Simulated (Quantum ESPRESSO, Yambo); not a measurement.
KBr (Fm-3m), treated twice.

```xyz
2
Lattice="0.0000 3.3000 3.3000 3.3000 0.0000 3.3000 3.3000 3.3000 0.0000" Properties=species:S:1:pos:R:3 pbc="T T T"
K     0.0000    0.0000    0.0000
Br    3.3000    3.3000    3.3000
```

The cell and positions come from the Crystallography Open Database and are kept as given unless a step says otherwise.

The first (Yambo, G0W0 on PBE, norm-conserving files, 4×4×4 mesh, 135 bands, screening to 156.5 eV, Godby-Needs plasmon pole) moved the gap on the mesh from 4.44 eV to 7.67 eV.

Question: What gap does the second give (Yambo, G0W0 on PBE with spin-orbit coupling, norm-conserving files, 4×4×4 mesh, 112 bands, screening to 95.2 eV, Godby-Needs plasmon pole)?

7.35 eV, that is −0.32 eV from the first. Spin-orbit coupling splits the edge states.

In the G0W0 run levels were corrected at 1 k point alone, so a gap called «on the mesh» is the least over those, and an edge elsewhere would be missed.

Wall times in the study that this comes from, which may hold more runs than are used here (KBr, 2 atoms, cutoff 76 Ry), on shared hosts:

| program | run | level | k-mesh | bands | hardware | wall time |
| --- | --- | --- | --- | --- | --- | --- |
| Quantum ESPRESSO's pw.x | SCF | PBE | 6×6×6 | – | 4 MPI ranks of Arm Neoverse V1 | 9.8 s |
| Quantum ESPRESSO's pw.x | states at fixed density | PBE | 4×4×4 | 135 | 4 MPI ranks of Arm Neoverse V1 | 15 s |
| Quantum ESPRESSO's pw.x | SCF | PBE, spin-orbit | 6×6×6 | – | 4 MPI ranks of Arm Neoverse V1 | 41 s |
| Quantum ESPRESSO's pw.x | states at fixed density | PBE, spin-orbit | 4×4×4 | 270 | 4 MPI ranks of Arm Neoverse V1 | 87 s |

Each time is that of one step. Some steps read the files of earlier runs, which need not all be listed here.

[Paths, hosts, dates, memory and timing lines, banners, echoed tables and standing remarks are left out of the program output.]

[Logs are printed without paths, hosts, clocks, repeated set-up lines and the standing remarks that a program may print on its own settings, such as how far it seeks lower states.]

[Runs of the session that timed out or met a known fault of the program may be left out.]

[Hosts, paths, dates, database ids (printed as entryN), source tags and the programs' standing remarks are cut or masked in the printed files.]

[This study's Quantum ESPRESSO runs used version 7.5.]
